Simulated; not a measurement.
**V_P (site 2) in NaP (P2_12_12_1), charge 0**

Wanted: the geometry of V_P (site 2) at charge 0 in NaP (P2_12_12_1), and the states that it brings. We take a cell of 64 host atoms with 1 P taken out.

Main program and level: unnamed code; plane-wave PAW DFT, PBEsol; relaxation and single points of a defect supercell.

### 1. The starting structure

The cell holds 63 atoms: 32 Na and 31 P. Its edges and angles: a = 12.979 Å, b = 12.979 Å, c = 12.979 Å, α = 128.8°, β = 125.0°, γ = 78.4°. It derives from NaP (space group P2_12_12_1). Nearest the centre at fractional (0.469, 0.482, 0.334): P37 at 2.22 Å, P34 at 2.25 Å, Na19 at 2.96 Å, Na4 at 2.97 Å, Na3 at 2.99 Å, Na22 at 3.04 Å, Na32 at 3.06 Å, Na5 at 3.48 Å.

Screening for the image-charge correction: ε∞ = (10.88, 7.25, 7.20), ε0 = (16.23, 16.62, 12.17), computed on the host (DFPT, PBEsol).

The cell's shortest repeat is 11.2 Å.

The run is spin-polarised, with the moment locked to 1 μB.

### 2. Relaxation, PBEsol

Each atom starts 0.03 Å or so off its site in a random direction. Forces are taken at the zone centre alone. The electron count is odd, so at least one spin is unpaired; this run locks the moment at 1 μB.

The input, q0_M1.relax/input.yaml:

```yaml
crystal:
  lattice:
    - [-5.604331, 5.98992854, 10.05757802]
    - [5.604331, -5.98992854, 10.05757802]
    - [5.604331, 5.98992854, -10.05757802]
  atoms:
    - { symbol: Na, position: [0.02462326, 0.2807292, 0.58828732] }
    - { symbol: Na, position: [0.02462326, 0.7807292, 0.08828732] }
    - { symbol: Na, position: [0.52462326, 0.2807292, 0.08828732] }
    - { symbol: Na, position: [0.52462326, 0.7807292, 0.58828732] }
    - { symbol: Na, position: [0.22537674, 0.31366406, 0.25610594] }
    - { symbol: Na, position: [0.22537674, 0.81366406, 0.75610594] }
    - { symbol: Na, position: [0.72537674, 0.31366406, 0.75610594] }
    - { symbol: Na, position: [0.72537674, 0.81366406, 0.25610594] }
    - { symbol: Na, position: [0.30755812, 0.4692708, 0.99389406] }
    - { symbol: Na, position: [0.30755812, 0.9692708, 0.49389406] }
    - { symbol: Na, position: [0.80755812, 0.4692708, 0.49389406] }
    - { symbol: Na, position: [0.80755812, 0.9692708, 0.99389406] }
    - { symbol: Na, position: [0.44244188, 0.43633594, 0.66171268] }
    - { symbol: Na, position: [0.44244188, 0.93633594, 0.16171268] }
    - { symbol: Na, position: [0.94244188, 0.43633594, 0.16171268] }
    - { symbol: Na, position: [0.94244188, 0.93633594, 0.66171268] }
    - { symbol: Na, position: [0.01642981, 0.26673614, 0.864826] }
    - { symbol: Na, position: [0.01642981, 0.76673614, 0.364826] }
    - { symbol: Na, position: [0.51642981, 0.26673614, 0.364826] }
    - { symbol: Na, position: [0.51642981, 0.76673614, 0.864826] }
    - { symbol: Na, position: [0.23357019, 0.0983962, 0.75030633] }
    - { symbol: Na, position: [0.23357019, 0.5983962, 0.25030633] }
    - { symbol: Na, position: [0.73357019, 0.0983962, 0.25030633] }
    - { symbol: Na, position: [0.73357019, 0.5983962, 0.75030633] }
    - { symbol: Na, position: [0.09808986, 0.48326386, 0.49969367] }
    - { symbol: Na, position: [0.09808986, 0.98326386, 0.99969367] }
    - { symbol: Na, position: [0.59808986, 0.48326386, 0.99969367] }
    - { symbol: Na, position: [0.59808986, 0.98326386, 0.49969367] }
    - { symbol: Na, position: [0.15191014, 0.1516038, 0.385174] }
    - { symbol: Na, position: [0.15191014, 0.6516038, 0.885174] }
    - { symbol: Na, position: [0.65191014, 0.1516038, 0.885174] }
    - { symbol: Na, position: [0.65191014, 0.6516038, 0.385174] }
    - { symbol: P, position: [0.45460435, 0.03949736, 0.02817714] }
    - { symbol: P, position: [0.45460435, 0.53949736, 0.52817714] }
    - { symbol: P, position: [0.95460435, 0.03949736, 0.52817714] }
    - { symbol: P, position: [0.95460435, 0.53949736, 0.02817714] }
    - { symbol: P, position: [0.29539565, 0.32357279, 0.08489301] }
    - { symbol: P, position: [0.29539565, 0.82357279, 0.58489301] }
    - { symbol: P, position: [0.79539565, 0.32357279, 0.58489301] }
    - { symbol: P, position: [0.79539565, 0.82357279, 0.08489301] }
    - { symbol: P, position: [0.48867978, 0.21050264, 0.66510699] }
    - { symbol: P, position: [0.48867978, 0.71050264, 0.16510699] }
    - { symbol: P, position: [0.98867978, 0.21050264, 0.16510699] }
    - { symbol: P, position: [0.98867978, 0.71050264, 0.66510699] }
    - { symbol: P, position: [0.26132022, 0.42642721, 0.72182286] }
    - { symbol: P, position: [0.26132022, 0.92642721, 0.22182286] }
    - { symbol: P, position: [0.76132022, 0.42642721, 0.22182286] }
    - { symbol: P, position: [0.76132022, 0.92642721, 0.72182286] }
    - { symbol: P, position: [0.46935473, 0.48192612, 0.33431897] }
    - { symbol: P, position: [0.46935473, 0.98192612, 0.83431897] }
    - { symbol: P, position: [0.96935473, 0.48192612, 0.83431897] }
    - { symbol: P, position: [0.96935473, 0.98192612, 0.33431897] }
    - { symbol: P, position: [0.28064527, 0.11496424, 0.01257139] }
    - { symbol: P, position: [0.28064527, 0.61496424, 0.51257139] }
    - { symbol: P, position: [0.78064527, 0.11496424, 0.51257139] }
    - { symbol: P, position: [0.78064527, 0.61496424, 0.01257139] }
    - { symbol: P, position: [0.35239285, 0.26807388, 0.73742861] }
    - { symbol: P, position: [0.35239285, 0.76807388, 0.23742861] }
    - { symbol: P, position: [0.85239285, 0.26807388, 0.23742861] }
    - { symbol: P, position: [0.85239285, 0.76807388, 0.73742861] }
    - { symbol: P, position: [0.39760715, 0.13503576, 0.41568103] }
    - { symbol: P, position: [0.39760715, 0.63503576, 0.91568103] }
    - { symbol: P, position: [0.89760715, 0.13503576, 0.91568103] }
    - { symbol: P, position: [0.89760715, 0.63503576, 0.41568103] }
  supercell: [1, 1, 1]
  defects: [{ vacancy: 48 }]
basis:
  ecutwfc: 420
  xc_grid: 2
hamiltonian:
  xc: pbesol
kpoints:
  mp_grid: { grid: [1, 1, 1] }
magnetization:
  spin_polarized: true
  initial_magnetization: 1
  spin_locking: { lock_magnetization: hard }
scf:
  occupations: { method: fixed }
  max_iter: 100
output:
  forces: true
  charged_corrections:
    epsilon: [10.88, 7.25, 7.2]
    static_epsilon: [16.23, 16.62, 12.17]
relax:
  f_tol: 0.02
  max_steps: 80
  random_displacement: { amplitude: 0.03, seed: 3620 }
checkpoint:
  write: "../q0_M1.relax.run"
  compress: false
  write_wavefunctions: true
  write_every: 100000
```

Started as:

```bash
> dft run input.yaml --threads 4 --pin off --max-ram 6594MiB --backend cpu --events-out ev --progress --plain --runs-dir out
```

Numbers of over 12 decimals in the logs are rounded to 6 here.

What it wrote:

```text
[... repeated set-up lines and file paths are left out, and long positions are rounded to six places ...]
Engine: dft, aarch64-unknown-linux-gnu
Pseudopotentials: kind: paw
Pseudopotential: Na, paw, valence charge 9, recommended cutoff 420 eV (normal), Na.paw
Pseudopotential: P, paw, valence charge 5, recommended cutoff 420 eV (normal), P.paw
Functional definition: PBEsol
  exchange = pbesol_x
  correlation = pbesol_c
Crystal: 63 atoms, lattice volume = 1350.513 Å³
Basis set: ecut = 420 eV, 26439 PW (Γ), exchange–correlation on 180×180×180 points (8 copies of the dense FFT grid, shifted against one another)
Bands: 285, of which v1, the nominal top of the filled ones, is band 222 counted from 1 (221 counted from 0)
Symmetry: 1 space group operations
k-points: 1
Non-local potential: Na, projectors of the file, l = 0: 3, l = 1: 2, l = 2: 1
Non-local potential: P, projectors of the file, l = 0: 2, l = 1: 2, l = 2: 2
PAW form: soft (Blöchl's): semilocal exchange-correlation on the pseudo side does not see the compensation charge
PAW frozen core: Na, regenerated for the run's functional, and the local potential with it (the file was generated under x = pbe(κ = 0.804, μ = 0.219515), c = pbe(β = 0.066725))
PAW frozen core: P, regenerated for the run's functional, and the local potential with it (the file was generated under x = pbe(κ = 0.804, μ = 0.219515), c = pbe(β = 0.066725))
PAW one-centre angular grid: Na, 110 points (default); XC on 64 Gauss nodes
PAW one-centre angular grid: P, 110 points (default); XC on 64 Gauss nodes
Initial density: superposition of atomic densities (chi_scale 0.1, normalization cell, long waves kept (reshape's long-wave potential 0.13 eV rms))
Starting moments: Σ|m| = 1 μB on 63 of 63 sites
Initial wavefunctions: pseudopotential atomic-orbital guess
Functional: x = pbesol(κ = 0.804, μ = 0.123457), c = pbesol(β = 0.046)
SCF iter   1: F=—  HF=-70197.165638 eV  |F-HF|=—  |Δ(HF+E_count)|=         —  Δρ=1.85e-2 (↑1.72e-2 ↓1.85e-2)  dr2=1.71e1  dr2_m=2.67e-2  M=1.000 μB ∫|m|=1.016 μB  β_m=0.30  ethr=3.10e-3  ⟨swp⟩=6.0  Hψ=1682  notcnv=0  defer=120
preconditioner: auto → Resta (q_TF=auto, 2.266 Å⁻¹)  ε∞=3.8  [insulator: Δε(μ)=0.230 eV  Ē_g=8.313 eV  n_scr=270 (ndim 8)  ℏωp=13.8 eV  f_vac=0.000  ε∞_Penn≈3.8]
spin=Collinear: Resta preconditioning applied to the charge; magnetization (m = ρ↑ − ρ↓) channel mixes plain (no charge-response kernel on spin).
SCF iter   2: F=—  HF=-70193.736779 eV  |F-HF|=—  |Δ(HF+E_count)|=    3.43e0  Δρ=1.22e-2 (↑1.12e-2 ↓1.22e-2)  dr2=6.72e0  dr2_m=2.54e-2  M=1.000 μB ∫|m|=1.029 μB  β_m=0.54  ethr=3.10e-3  ⟨swp⟩=2.5  Hψ=599  notcnv=0  defer=121
SCF iter   3: F=—  HF=-70191.972817 eV  |F-HF|=—  |Δ(HF+E_count)|=    1.76e0  Δρ=2.85e-3 (↑2.85e-3 ↓2.81e-3)  dr2=5.40e-1  dr2_m=2.25e-3  M=1.000 μB ∫|m|=1.110 μB  β_m=0.66  ethr=1.52e-3  ⟨swp⟩=3.0  Hψ=840  notcnv=0  defer=123
SCF iter   4: F=—  HF=-70191.919464 eV  |F-HF|=—  |Δ(HF+E_count)|=   5.34e-2  Δρ=1.11e-3 (↑1.02e-3 ↓1.11e-3)  dr2=1.02e-1  dr2_m=4.03e-4  M=1.000 μB ∫|m|=1.132 μB  β_m=0.71  ethr=1.22e-4  ⟨swp⟩=3.0  Hψ=708  notcnv=0  defer=123
SCF iter   5: F=—  HF=-70191.925888 eV  |F-HF|=—  |Δ(HF+E_count)|=   6.42e-3  Δρ=3.73e-4 (↑3.00e-4 ↓3.73e-4)  dr2=1.49e-2  dr2_m=9.53e-5  M=1.000 μB ∫|m|=1.143 μB  β_m=0.72  ethr=2.30e-5  ⟨swp⟩=3.0  Hψ=680  notcnv=0  defer=123
SCF iter   6: F=—  HF=-70191.927509 eV  |F-HF|=—  |Δ(HF+E_count)|=   1.62e-3  Δρ=1.82e-4 (↑1.65e-4 ↓1.82e-4)  dr2=3.28e-3  dr2_m=9.66e-6  M=1.000 μB ∫|m|=1.144 μB  β_m=0.81  ethr=3.36e-6  ⟨swp⟩=3.0  Hψ=669  notcnv=0  defer=123
SCF iter   7: F=—  HF=-70191.929313 eV  |F-HF|=—  |Δ(HF+E_count)|=   1.80e-3  Δρ=6.50e-5 (↑6.01e-5 ↓6.50e-5)  dr2=5.60e-4  dr2_m=1.52e-6  M=1.000 μB ∫|m|=1.144 μB  β_m=0.76  ethr=7.41e-7  ⟨swp⟩=2.0  Hψ=711  notcnv=0  defer=123
SCF iter   8: F=—  HF=-70191.929335 eV  |F-HF|=—  |Δ(HF+E_count)|=   2.25e-5  Δρ=1.81e-5 (↑1.70e-5 ↓1.81e-5)  dr2=4.11e-5  dr2_m=2.27e-7  M=1.000 μB ∫|m|=1.144 μB  β_m=0.83  ethr=1.26e-7  ⟨swp⟩=3.0  Hψ=605  notcnv=0  defer=123
SCF iter   9: F=—  HF=-70191.929343 eV  |F-HF|=—  |Δ(HF+E_count)|=   8.09e-6  Δρ=8.33e-6 (↑7.74e-6 ↓8.33e-6)  dr2=1.19e-5  dr2_m=3.46e-8  M=1.000 μB ∫|m|=1.143 μB  β_m=0.86  ethr=2.26e-9  ⟨swp⟩=5.0  Hψ=1664  notcnv=0
SCF iter  10: F=-70191.929343 eV  HF=-70191.929344 eV  |F-HF|=9.75e-7  |Δ(HF+E_count)|=   7.86e-7  Δρ=3.50e-6 (↑3.28e-6 ↓3.50e-6)  dr2=1.99e-6  dr2_m=3.70e-9  M=1.000 μB ∫|m|=1.143 μB  ethr=2.26e-9  ⟨swp⟩=4.0  Hψ=1465  notcnv=0
SCF 1 converged in 10 iterations: F = -70191.929343 eV  dr2 = 1.99e-6
  greatest PAW one-centre occupation: 0.999 electrons in one spin orbital (limit 2), on the Na atom at site 2 (counted from 0), in its partial waves of l = 0
relax step   1: F+E_penalty+E_count = -70191.92934323 eV  Δ(F+E_penalty+E_count) = +0.000e0 eV  max|allowed force component| = 6.132e-1 eV/Å  Δτ_max = 0.0000 Å  (10 SCF iters, dr2 threshold 1.00e-5 eV, accepted)
[... the SCF cycles and remarks between the steps are left out from here to the last step ...]
relax step   2: F+E_penalty+E_count = -70192.24228070 eV  Δ(F+E_penalty+E_count) = -3.129e-1 eV  max|allowed force component| = 3.177e-1 eV/Å  Δτ_max = 0.1715 Å  (6 SCF iters, dr2 threshold 2.35e-5 eV, accepted)
relax step   3: F+E_penalty+E_count = -70192.32609216 eV  Δ(F+E_penalty+E_count) = -8.381e-2 eV  max|allowed force component| = 8.601e-2 eV/Å  Δτ_max = 0.2000 Å  (7 SCF iters, dr2 threshold 6.31e-6 eV, accepted)
relax step   4: F+E_penalty+E_count = -70192.33972940 eV  Δ(F+E_penalty+E_count) = -1.364e-2 eV  max|allowed force component| = 6.298e-2 eV/Å  Δτ_max = 0.0981 Å  (8 SCF iters, dr2 threshold 5.42e-7 eV, accepted)
SCF iter   1: F=—  HF=-70192.347845 eV  |F-HF|=—  |Δ(HF+E_count)|=         —  Δρ=5.90e-4 (↑5.48e-4 ↓5.90e-4)  dr2=1.29e-2  dr2_m=3.36e-5  M=1.000 μB ∫|m|=1.136 μB  β_m=0.30  ethr=2.74e-5  ⟨swp⟩=6.0  Hψ=1093  notcnv=0  defer=123
SCF iter   2: F=—  HF=-70192.345913 eV  |F-HF|=—  |Δ(HF+E_count)|=   1.93e-3  Δρ=4.29e-4 (↑3.97e-4 ↓4.29e-4)  dr2=6.46e-3  dr2_m=1.88e-5  M=1.000 μB ∫|m|=1.136 μB  β_m=0.65  ethr=2.92e-6  ⟨swp⟩=2.0  Hψ=678  notcnv=0  defer=123
SCF iter   3: F=—  HF=-70192.344042 eV  |F-HF|=—  |Δ(HF+E_count)|=   1.87e-3  Δρ=4.20e-5 (↑4.07e-5 ↓4.20e-5)  dr2=1.65e-4  dr2_m=4.99e-7  M=1.000 μB ∫|m|=1.136 μB  β_m=0.66  ethr=1.46e-6  ⟨swp⟩=2.0  Hψ=827  notcnv=0  defer=123
SCF iter   4: F=—  HF=-70192.344015 eV  |F-HF|=—  |Δ(HF+E_count)|=   2.68e-5  Δρ=1.84e-5 (↑1.69e-5 ↓1.84e-5)  dr2=2.19e-5  dr2_m=1.15e-7  M=1.000 μB ∫|m|=1.136 μB  β_m=0.80  ethr=3.72e-8  ⟨swp⟩=3.0  Hψ=679  notcnv=0  defer=123
SCF iter   5: F=—  HF=-70192.344919 eV  |F-HF|=—  |Δ(HF+E_count)|=   9.03e-4  Δρ=6.55e-6 (↑6.04e-6 ↓6.55e-6)  dr2=6.12e-6  dr2_m=1.04e-8  M=1.000 μB ∫|m|=1.136 μB  β_m=0.81  ethr=4.94e-9  ⟨swp⟩=3.0  Hψ=629  notcnv=0  defer=122
SCF iter   6: F=—  HF=-70192.344919 eV  |F-HF|=—  |Δ(HF+E_count)|=   1.34e-8  Δρ=2.50e-6 (↑1.99e-6 ↓2.50e-6)  dr2=8.95e-7  dr2_m=4.64e-9  M=1.000 μB ∫|m|=1.136 μB  β_m=0.77  ethr=1.38e-9  ⟨swp⟩=2.5  Hψ=620  notcnv=0  defer=122
SCF iter   7: F=—  HF=-70192.344919 eV  |F-HF|=—  |Δ(HF+E_count)|=   2.01e-8  Δρ=9.93e-7 (↑8.23e-7 ↓9.93e-7)  dr2=1.17e-7  dr2_m=7.13e-10  M=1.000 μB ∫|m|=1.136 μB  β_m=0.79  ethr=2.02e-10  ⟨swp⟩=3.0  Hψ=673  notcnv=0  defer=122
SCF iter   8: F=-70192.344919 eV  HF=-70192.344919 eV  |F-HF|=3.75e-9  |Δ(HF+E_count)|=   1.02e-8  Δρ=3.38e-7 (↑3.19e-7 ↓3.38e-7)  dr2=1.40e-8  dr2_m=4.79e-11  M=1.000 μB ∫|m|=1.136 μB  ethr=2.26e-11  ⟨swp⟩=4.5  Hψ=1246  notcnv=0
SCF 5 converged in 8 iterations: F = -70192.344919 eV  dr2 = 1.40e-8
relax step   5: F+E_penalty+E_count = -70192.34491873 eV  Δ(F+E_penalty+E_count) = -5.189e-3 eV  max|allowed force component| = 1.574e-2 eV/Å  Δτ_max = 0.0321 Å  (8 SCF iters, accepted)
NSCF: frozen V_eff on 1 k-points
the band table was solved once a step of the walk had ended and its energy, with any forces and stress, was formed, with the checks that follow a solve (2587 applications of the Hamiltonian). They found nothing against the state; [...]
SCF converged after 8 iterations
Stability checked in part: among states of this total moment the steps that led to this state did not find it unstable. No probe was made; neither looks for a lower state of another moment (fixed_total_moment; see scf.lower_state_search)
Magnetization: 1.0000 μB (222.0000 up, 221.0000 down)
Absolute magnetization: 1.1383 μB (∫|ρ↑−ρ↓|, with the PAW one-centre terms)
Spin contamination: 0.0030 ħ² per cell (⟨S²⟩ above its minimum at these occupations)
Per-site moments (μB) at R_I (Å): [(0.000112185, 1.194576), (0.000846823, 1.181497), (0.000320142, 1.150055), [... 60 left out ...]
Free energy (F): -70192.344919 eV
Harris-Foulkes:  -70192.344919 eV  (|F-HF|=3.75e-9)
Internal energy: -70192.344919 eV  (E = F + TS)
E sigma→0 (E₀):  -70192.344919 eV
Fermi energy:    5.020876 (↑ 5.020876, ↓ 4.667874) eV
--- Per-component energies (eV) ---
  E_band       = -6708.039695
  E_kinetic    = 6052.541540
  E_local      = -44761.555994  (includes V_loc(G=0)·N_el)
  E_nonlocal   = 4765.055674
  E_hartree    = 16097.980627
  E_xc         = -3126.648053
  E_vxc        = -3479.563558  (∫ρ·V_xc dr)
  E_paw        = -25285.714694  (= ΣΔE_a)
  E_vpaw       = -1480.479153  (= ΣTr[D̂ρ^β])
  E_aug_tail   = -0.000744  (compensation charges beyond the density's cutoff)
  E_ewald      = -23937.182453
  E_core_change = 3.179179  (= ΣΔE_core)
  E_smearing   = -0.000000  (= −TS)
  E_closure    = -0.000000  (closes the sum)
  Σ components = -70192.344919   (vs F -70192.344919, Δ=0.00e0)
--- Forces (eV/Å), atoms counted from 1 ---
  atom   1  Na    -0.00128783     0.00194223     0.00403246
  atom   2  Na     0.00359906    -0.00099413    -0.00103332
  atom   3  Na    -0.00399915    -0.00010115     0.00080182
  atom   4  Na    -0.00364761    -0.00161830     0.00475539
  atom   5  Na    -0.00225137    -0.00414914    -0.00431478
  [... 3 atoms left out ...]
  atom   9  Na    -0.00072577     0.00058327    -0.00122317
  [... 1 atom left out ...]
  atom  11  Na    -0.00594261    -0.00027006     0.00379752
  [... 7 atoms left out ...]
  atom  19  Na     0.00306539     0.00620796     0.00206643
  [... 2 atoms left out ...]
  atom  22  Na    -0.00314463    -0.00788326     0.00100282
  [... 9 atoms left out ...]
  atom  32  Na    -0.00056245     0.00067913     0.00353408
  [... 1 atom left out ...]
  atom  34  P     -0.00068310     0.01400989    -0.00188995
  [... 2 atoms left out ...]
  atom  37  P      0.00225065    -0.00746794     0.00142429
  [... 26 atoms left out ...]
  max |Σ_I F_I| component: 4.35e-5 eV/Å
--- Band table (eV) ---
  k-point 0 ↑: bands = ["-47.2912", "-47.1041", "-47.1006", "-47.0788", [... 277 left out ...] "9.8727", "9.9013", "10.0214", "10.0669"]
  k-point 0 ↓: bands = ["-47.2910", "-47.1033", "-47.1005", "-47.0788", [... 277 left out ...] "9.8917", "9.9167", "10.0363", "10.0801"]
--- Relaxed structure (5 steps of the walk, 5 accepted, 0 SCFs on fresh bases) ---
  F+E_penalty+E_count = -70192.34491873 eV   max|allowed force component| = 1.574e-2 eV/Å
  atoms:
    - { symbol: Na, position: [0.025449, 0.274495, 0.580788] }
    - { symbol: Na, position: [0.028580, 0.773795, 0.084434] }
    - { symbol: Na, position: [0.513576, 0.284545, 0.076876] }
    - { symbol: Na, position: [0.533761, 0.788423, 0.615957] }
    - { symbol: Na, position: [0.221542, 0.328513, 0.255035] }
    [... 3 atoms left out ...]
    - { symbol: Na, position: [0.286804, 0.463074, 0.976686] }
    [... 1 atom left out ...]
    - { symbol: Na, position: [0.837616, 0.471901, 0.514825] }
    [... 7 atoms left out ...]
    - { symbol: Na, position: [0.502808, 0.283563, 0.355885] }
    [... 2 atoms left out ...]
    - { symbol: Na, position: [0.243418, 0.591899, 0.261552] }
    [... 9 atoms left out ...]
    - { symbol: Na, position: [0.660993, 0.657673, 0.395346] }
    [... 1 atom left out ...]
    - { symbol: P, position: [0.449428, 0.550191, 0.533592] }
    [... 2 atoms left out ...]
    - { symbol: P, position: [0.298535, 0.325131, 0.085508] }
    [... 26 atoms left out ...]
```

Elapsed: 83 s, on 4 threads of Arm Neoverse V2, shared host; peak memory 2.5 GiB; 5.4 min of CPU time.

Relaxation path:

| step | energy less that of the first step (eV) | largest force component (eV/Å) |
| --- | --- | --- |
| 1 | 0.0000 | 0.6132 |
| 2 | -0.3129 | 0.3177 |
| 3 | -0.3967 | 0.0860 |
| 4 | -0.4104 | 0.0630 |
| 5 | -0.4156 | 0.0157 |

The atoms that moved most (Å, from the sites as typed, ahead of the random displacement, the mean shift of all atoms taken out):

| atom | dx | dy | dz | length |
| --- | --- | --- | --- | --- |
| Na11 | -0.034 | 0.289 | 0.115 | 0.313 |
| Na19 | 0.123 | -0.236 | 0.119 | 0.292 |
| Na4 | 0.149 | 0.174 | -0.112 | 0.255 |
| Na9 | -0.012 | -0.190 | -0.101 | 0.216 |
| Na5 | 0.101 | -0.119 | 0.118 | 0.196 |
| Na22 | -0.026 | 0.165 | -0.083 | 0.186 |
| Na14 | 0.036 | 0.161 | 0.067 | 0.178 |
| Na15 | 0.000 | -0.167 | -0.042 | 0.172 |

The largest force component ends at 0.0157 eV/Å, within the tolerance of 0.02 eV/Å. The energy fell by 0.42 eV, counted from the randomly displaced start.

The atoms nearest to the centre after the run:

| atom | distance (Å) |
| --- | --- |
| P37 | 2.200 |
| P34 | 2.311 |
| Na19 | 2.685 |
| Na22 | 2.891 |
| Na3 | 2.989 |
| Na4 | 3.079 |
| Na32 | 3.126 |
| Na5 | 3.402 |

(Part 1 of 2 ends here.)

[Logs are printed without paths, hosts, clocks, repeated set-up lines and the standing remarks that a program may print on its own settings, such as how far it seeks lower states.]

[Hosts, paths, dates, database ids (printed as entryN), source tags and the programs' standing remarks are cut or masked in the printed files.]

[A defect's name tells the site on which it was built; relaxed atoms can leave that site.]

[For some hosts the program warned that the k-mesh of the response run may be too coarse for force constants and the static dielectric constant; such warnings are not shown here.]
